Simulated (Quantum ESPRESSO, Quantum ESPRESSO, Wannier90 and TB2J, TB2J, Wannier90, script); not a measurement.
# MnHg: do exchange couplings predict the energies of magnetic orders?

Aim: exchange couplings of MnHg from a Wannier model, and a test of them on the energies of other orders.

Main program and level: Quantum ESPRESSO, Wannier90 and TB2J; PBE, plane waves, collinear spins.

**1. Set-up**

Symmetry: P4/mmm, No. 123, tetragonal system. Conventional cell: a = 3.288 Å, b = 3.288 Å, c = 3.313 Å, α = 90.00°, β = 90.00°, γ = 90.00°. Nearest to Mn lie 8 Hg at 2.85 Å. Nearest to Hg lie 8 Mn at 2.85 Å. Farther neighbours are not listed.

The cell is taken from the Crystallography Open Database. 

**2. Collinear state**

Isotropic couplings come from the two spin channels of a collinear state, so this run has no spin–orbit coupling. It also sets the energy scale for the windows.

Starting order: parallel moments.

scf.in

```
&control
  calculation = 'scf', prefix = 'w', outdir = './tmp', pseudo_dir = './pseudo'
/
&system
  ibrav = 0, nat = 2, ntyp = 2
  ecutwfc = 82
  occupations = 'smearing', smearing = 'fd', degauss = 0.003675
  nbnd = 29
  nspin = 2
  starting_magnetization(1) = 0.350
/
&electrons
  conv_thr = 1e-09, mixing_beta = 0.4, mixing_mode = 'plain', electron_maxstep = 100
/
CELL_PARAMETERS angstrom
 3.28800000 0.00000000 0.00000000
 0.00000000 3.28800000 0.00000000
 0.00000000 0.00000000 3.31300000
ATOMIC_SPECIES
 Mn 1.0 Mn.upf
 Hg 1.0 Hg.upf
ATOMIC_POSITIONS crystal
 Mn 0.50000000 0.50000000 0.50000000
 Hg 0.00000000 0.00000000 0.00000000
K_POINTS automatic
 6 6 6 0 0 0
```

Command:

```sh
OMP_NUM_THREADS=1 mpirun -n 4 pw.x -nk 4 -in scf.in > scf.out
```

Numbers of over 12 decimals in the logs are rounded to 6 here.

Log:

```text
[excerpt: banner, timings and solver notes left out]
Program PWSCF v.7.5 starts
     bravais-lattice index     =            0
     lattice parameter (alat)  =       6.2134  a.u.
     unit-cell volume          =     241.7028 (a.u.)^3
     number of atoms/cell      =            2
     number of atomic types    =            2
     number of electrons       =        35.00
     number of Kohn-Sham states=           29
     kinetic-energy cutoff     =      82.0000  Ry
     charge density cutoff     =     328.0000  Ry
     scf convergence threshold =      1.0E-09
     mixing beta               =       0.4000
     number of iterations used =            8  plain     mixing
     Exchange-correlation= PBE
                           (   1   4   3   4   0   0   0)
     celldm(1)=   6.213419  celldm(2)=   0.000000  celldm(3)=   0.000000
     celldm(4)=   0.000000  celldm(5)=   0.000000  celldm(6)=   0.000000
     crystal axes: (cart. coord. in units of alat)
               a(1) = (   1.000000   0.000000   0.000000 )
               a(2) = (   0.000000   1.000000   0.000000 )
               a(3) = (   0.000000   0.000000   1.007603 )
     reciprocal axes: (cart. coord. in units 2 pi/alat)
               b(1) = (  1.000000  0.000000  0.000000 )
               b(2) = (  0.000000  1.000000  0.000000 )
               b(3) = (  0.000000  0.000000  0.992454 )
     PseudoPot. # 1 for Mn read from file:
     ./pseudo/Mn.upf
     Pseudo is Norm-conserving + core correction, Zval = 15.0
     Generated using ONCVPSP code by D. R. Hamann
     PseudoPot. # 2 for Hg read from file:
     ./pseudo/Hg.upf
     Pseudo is Norm-conserving + core correction, Zval = 20.0
     Generated using ONCVPSP code by D. R. Hamann
     atomic species   valence    mass     pseudopotential
     Mn               15.00     1.00000     Mn( 1.00)
     Hg               20.00     1.00000     Hg( 1.00)
     Starting magnetic structure
     atomic species   magnetization
     Mn              0.350
     Hg              0.000
     16 Sym. Ops., with inversion, found
   Cartesian axes
     site n.     atom                  positions (alat units)
         1        Mn     tau(   1) = (   0.5000000   0.5000000   0.5038017  )
         2        Hg     tau(   2) = (   0.0000000   0.0000000   0.0000000  )
     number of k points=    40  Fermi-Dirac smearing, width (Ry)=  0.0037
[... cut ...]
          k =-0.5000-0.5000 0.0000 (  3032 PWs)   bands (ev):
   -99.1020 -60.8431 -47.4128 -47.4128 -47.3982 -29.5058 -29.5058 -29.4852
     8.1643   8.5414   9.0630   9.0630  10.1056  13.1533  15.1457  15.1457
    17.1908  18.0396  18.0396  18.6179  19.9994  21.2672  28.3426  28.3426
    28.5392  29.5712  34.5321  34.5321  34.7530
          k =-0.5000-0.5000 0.1654 (  3052 PWs)   bands (ev):
   -99.1019 -60.8429 -47.4125 -47.4125 -47.4014 -29.5056 -29.5056 -29.4903
     8.2421   8.9008   8.9075   8.9075  10.1120  13.3450  15.1329  15.1329
    17.4785  18.5789  18.5789  18.6262  19.6941  21.2584  26.0126  27.1393
    27.1393  27.6184  35.7880  35.7880  38.2329
          k =-0.5000-0.5000 0.3308 (  3044 PWs)   bands (ev):
   -99.1018 -60.8423 -47.4120 -47.4120 -47.4076 -29.5050 -29.5050 -29.5002
     8.3995   8.6248   8.6248   9.6880  10.1249  14.0491  15.0709  15.0709
    18.1897  18.4790  18.6431  20.0862  20.0862  21.4282  23.2053  24.7013
    24.7514  24.7514  38.6953  38.6953  41.0222
          k =-0.5000-0.5000-0.4962 (  3040 PWs)   bands (ev):
   -99.1017 -60.8420 -47.4118 -47.4118 -47.4108 -29.5053 -29.5047 -29.5047
     8.4791   8.4949   8.4949  10.1093  10.1314  15.0265  15.0297  15.0297
    17.0015  18.6367  18.6524  22.2036  22.2036  22.2533  22.3054  22.3054
    22.3635  22.6546  41.6702  41.6702  41.7166
     the Fermi energy is    16.7224 ev
!    total energy              =    -551.03265793 Ry
     estimated scf accuracy    <          3.1E-10 Ry
     smearing contrib. (-TS)   =      -0.00138085 Ry
     internal energy E=F+TS    =    -551.03127707 Ry
     The total energy is F=E-TS. E is the sum of the following terms:
     one-electron contribution =    -224.31070059 Ry
     hartree contribution      =     127.14821782 Ry
     xc contribution           =     -91.94508239 Ry
     ewald contribution        =    -361.92371191 Ry
     total magnetization       =     3.92 Bohr mag/cell
     absolute magnetization    =     4.17 Bohr mag/cell
     convergence has been achieved in  12 iterations
     XML data file, charge density, pseudopotentials, collected wavefunctions
     Called by init_run:
     Called by electrons:
     Called by c_bands:
     Called by *egterg:
     Called by h_psi:
                                        0.00s GPU  (     808 calls)
     General routines
     Parallel routines
=------------------------------------------------------------------------------=
   JOB DONE.
=------------------------------------------------------------------------------=
=------------------------------------------------------------------------------=
   JOB DONE.
=------------------------------------------------------------------------------=
```

Run time: 28 s. Hardware: 4 MPI ranks of Arm Neoverse V1, shared host.

Numbers from this step:

```
Fermi energy           : 16.72 eV
magnetization          : 3.92 μB
absolute magnetization : 4.17 μB
```

Spin moment in the sphere by atom:

```csv
atom,spin moment in the sphere (μB)
Mn1,3.89
Hg2,-0.02
```

The run ends ferromagnetic, in the typed pattern.

**3. States on the Wannier mesh**

This interface needs every point of a uniform mesh, without symmetry, and many empty states for the outer window.

nscf.in

```
&control
  calculation = 'nscf', prefix = 'w', outdir = './tmp', pseudo_dir = './pseudo', verbosity = 'low'
/
&system
  ibrav = 0, nat = 2, ntyp = 2
  ecutwfc = 82
  occupations = 'smearing', smearing = 'fd', degauss = 0.003675
  nbnd = 46
  nspin = 2
  starting_magnetization(1) = 0.350
  nosym = .true., noinv = .true.
/
&electrons
  conv_thr = 1e-09, mixing_beta = 0.4, mixing_mode = 'plain', electron_maxstep = 100, diago_full_acc = .true.
/
CELL_PARAMETERS angstrom
 3.28800000 0.00000000 0.00000000
 0.00000000 3.28800000 0.00000000
 0.00000000 0.00000000 3.31300000
ATOMIC_SPECIES
 Mn 1.0 Mn.upf
 Hg 1.0 Hg.upf
ATOMIC_POSITIONS crystal
 Mn 0.50000000 0.50000000 0.50000000
 Hg 0.00000000 0.00000000 0.00000000
K_POINTS crystal
64
 0.0000000000 0.0000000000 0.0000000000 0.01562500
 0.0000000000 0.0000000000 0.2500000000 0.01562500
 0.0000000000 0.0000000000 0.5000000000 0.01562500
 ... (the rest of the uniform mesh)
```

Command:

```sh
OMP_NUM_THREADS=1 mpirun -n 4 pw.x -nk 4 -in nscf.in > nscf.out
```

Log:

```text
[excerpt: banner, timings and solver notes left out]
[banner, memory and clock lines left out]
     bravais-lattice index     =            0
     lattice parameter (alat)  =       6.2134  a.u.
     unit-cell volume          =     241.7028 (a.u.)^3
     number of atoms/cell      =            2
     number of atomic types    =            2
     number of electrons       =        35.00
     number of Kohn-Sham states=           46
     kinetic-energy cutoff     =      82.0000  Ry
     charge density cutoff     =     328.0000  Ry
[...]
new r_m :   0.3581 (alat units)  2.2253 (a.u.) for type    2
     The potential is recalculated from file :
     ./tmp/w.save/charge-density
     Starting wfcs are   20 randomized atomic wfcs +   26 random wfcs
     Band Structure Calculation
     End of band structure calculation
     Number of k-points >= 100: set verbosity='high' to print the bands.
     the Fermi energy is    16.5953 ev
     (compare with:    16.7224 eV, computed in scf)
     XML data file, pseudopotentials, collected wavefunctions
                                        0.00s GPU  (    1224 calls)
                                        0.00s GPU  (    1224 calls)
```

Run time: 47 s. Hardware: 4 MPI ranks; 3.1 min of CPU time.

**4. The interface to Wannier90, spin up**

Overlaps and projections are written for Wannier90; the same call with spin_component = 'down' serves the other channel.

pw2wan.in

```
&inputpp
  outdir = './tmp', prefix = 'w', seedname = 'w_up'
  write_mmn = .true., write_amn = .true., spin_component = 'up'
/
```

Command:

```sh
OMP_NUM_THREADS=1 mpirun -n 4 pw2wannier90.x -in pw2wan.in > pw2wannier90_up.out
```

Log:

```text
[excerpt: banner, timings and solver notes left out]
[banner, memory and clock lines left out]
     Reading nscf_save data
     ./tmp/w.save/
     IMPORTANT: XC functional enforced from input :
     Exchange-correlation= PBE
                           (   1   4   3   4   0   0   0)
     Any further DFT definition will be discarded
     Please, verify this is what you really want
     Reading collected, re-writing distributed wavefunctions
      Spin CASE ( up )
  Wannier mode is: standalone
  -----------------
  *** Reading nnkp
  -----------------
[...]
[... cut ...]
    0.000000    0.000000    0.000000  2  4  1    1.000000
    0.000000    0.000000    0.000000  2  5  1    1.000000
  Reading data about k-point neighbours
  All neighbours are found
  Opening pp-files
  *** Compute  A projections
  Number of local k points =      128
  AMN calculated
  ---------------
  *** Compute  M
  ---------------
  Number of local k points =      128
  MMN calculated
  *** Orbital terms are not computed
  *** SHC terms are not computed
  ----------------
  *** Write bands
  ----------------
  *** Plot info is not printed
  *** Parity info is not printed
  ------------
  *** Stop pp
  ------------
     Internal routines:
     Internal routines:
```

Run time: 12 s. Hardware: 4 MPI ranks; 49 s of CPU time.

**5. Wannier90, spin up**

The subspace is chosen for smoothness across the zone with the frozen states kept; with no localisation steps the functions are the projections of the trial orbitals on that subspace.

w_up.win

```
num_wann = 18
num_bands = 38
exclude_bands = 1-8
dis_win_max = 52.52
dis_froz_max = 19.72
dis_num_iter = 100
dis_conv_tol = 1e-7
dis_mix_ratio = 0.8
num_iter = 0
conv_tol = 1e-6
conv_window = 4
num_print_cycles = 50
guiding_centres = true
write_hr = true
write_xyz = true
begin projections
f=0.500000,0.500000,0.500000:s;p;d
f=0.000000,0.000000,0.000000:s;p;d
end projections
begin unit_cell_cart
ang
 3.28800000 0.00000000 0.00000000
 0.00000000 3.28800000 0.00000000
 0.00000000 0.00000000 3.31300000
end unit_cell_cart
begin atoms_frac
Mn 0.50000000 0.50000000 0.50000000
Hg 0.00000000 0.00000000 0.00000000
end atoms_frac
mp_grid = 4 4 4
begin kpoints
 0.0000000000 0.0000000000 0.0000000000
 0.0000000000 0.0000000000 0.2500000000
 0.0000000000 0.0000000000 0.5000000000
 ... (the rest of the uniform mesh)
end kpoints
```

Command:

```sh
OMP_NUM_THREADS=1 mpirun -n 4 wannier90.x w_up > wannier90_up.out
```

Log:

```text
[excerpt: banners, tables of k-points and intermediate centres left out]
                                    SYSTEM
                                    ------
                              Lattice Vectors (Ang)
                    a_1     3.288000   0.000000   0.000000
                    a_2     0.000000   3.288000   0.000000
                    a_3     0.000000   0.000000   3.313000
                   Unit Cell Volume:      35.81666  (Ang^3)
                        Reciprocal-Space Vectors (Ang^-1)
                    b_1     1.910944   0.000000   0.000000
[...]
 All done: wannier90 exiting
```

Read from the output:

- gauge-invariant spread: 12.60 Å²
- diagonal spread: 0 Å²
- off-diagonal spread: 9.277 Å²
- total spread: 21.88 Å²

Interpolated by postw90 (geninterp) along a path through the zone, the model misses the run's bands near the Fermi energy by 34 meV r.m.s. (75 meV at most).

**6. Wannier90, spin down**

w_dn.win is the same file as w_up.win; the overlaps are those of the other spin channel.

Command:

```sh
OMP_NUM_THREADS=1 mpirun -n 4 wannier90.x w_dn > wannier90_dn.out
```

Log:

```text
[excerpt: banners, tables of k-points and intermediate centres left out]
                                    SYSTEM
                                    ------
                              Lattice Vectors (Ang)
                    a_1     3.288000   0.000000   0.000000
                    a_2     0.000000   3.288000   0.000000
                    a_3     0.000000   0.000000   3.313000
                   Unit Cell Volume:      35.81666  (Ang^3)
                        Reciprocal-Space Vectors (Ang^-1)
                    b_1     1.910944   0.000000   0.000000
[...]
 All done: wannier90 exiting
```

Read from the output:

- gauge-invariant spread: 12.96 Å²
- diagonal spread: 0 Å²
- off-diagonal spread: 9.561 Å²
- total spread: 22.52 Å²

Interpolated by postw90 (geninterp) along a path through the zone, the model misses the run's bands near the Fermi energy by 9 meV r.m.s. (42 meV at most).

**7. Couplings by TB2J, mesh 7×7×7**

TB2J builds Green's functions from the two spin models and rotates the on-site exchange splitting of each magnetic atom.

Command:

```sh
OMP_NUM_THREADS=1 wann2J.py --posfile POSCAR --efermi 16.7224 --kmesh 7 7 7 --elements Mn --prefix_up w_up --prefix_down w_dn --emin -11.1 --nz 60 --rcut 8 --np 1 --output_path TB2J_results > tb2j.out
```

Log:

```text
TB2J version 0.9.22
Copyright (C) 2018-2026  TB2J group.
This software is distributed with the 2-Clause BSD License, without any warranty. For more details, see the LICENSE file delivered with this software.
Reading atomic structure from file ./POSCAR.
Reading Wannier90 hamiltonian: spin up.
Reading Wannier90 hamiltonian: spin down.
Starting to calculate exchange.
Using CPU for calculation.
starting to prepare eigenvalues and eigenvectors for 343 k-points...
Finished preparing eigenvalues and eigenvectors.
starting to prepare eigenvalues and eigenvectors for 343 k-points...
Finished preparing eigenvalues and eigenvectors.
A gap is found at -11.513805, set emin to it.
Green's function Calculation started.
All calculation finished. The results are in TB2J_results directory.
```

The first shells (meV; mean, least and largest); the sums below use all pairs:

```csv
pair,distance (Å),pairs,mean,least,largest
Mn-Mn,3.288,4,-8.56,-8.56,-8.56
Mn-Mn,3.313,2,-7.75,-7.75,-7.75
Mn-Mn,4.650,4,5.70,5.69,5.71
Mn-Mn,4.668,8,5.78,5.77,5.79
Mn-Mn,5.709,8,-4.48,-4.52,-4.46
Mn-Mn,6.576,4,0.558,0.558,0.558
Mn-Mn,6.626,2,0.542,0.542,0.542
```

[end of part 1 of 2]

[Logs and program files are shortened in this print: banners, set-up blocks, solver, clock and traceback lines can be left out without a mark of their own.]

[Logs are printed without paths, hosts, clocks, repeated set-up lines and the standing remarks that a program may print on its own settings, such as how far it seeks lower states.]

[Hosts, paths, dates, database ids (printed as entryN), source tags and the programs' standing remarks are cut or masked in the printed files.]

[Where a cell is said to come from a database of computed structures, the database is the Materials Project.]

[Lattice constants of own cells that a recipe calls measured were typed without a cited source.]
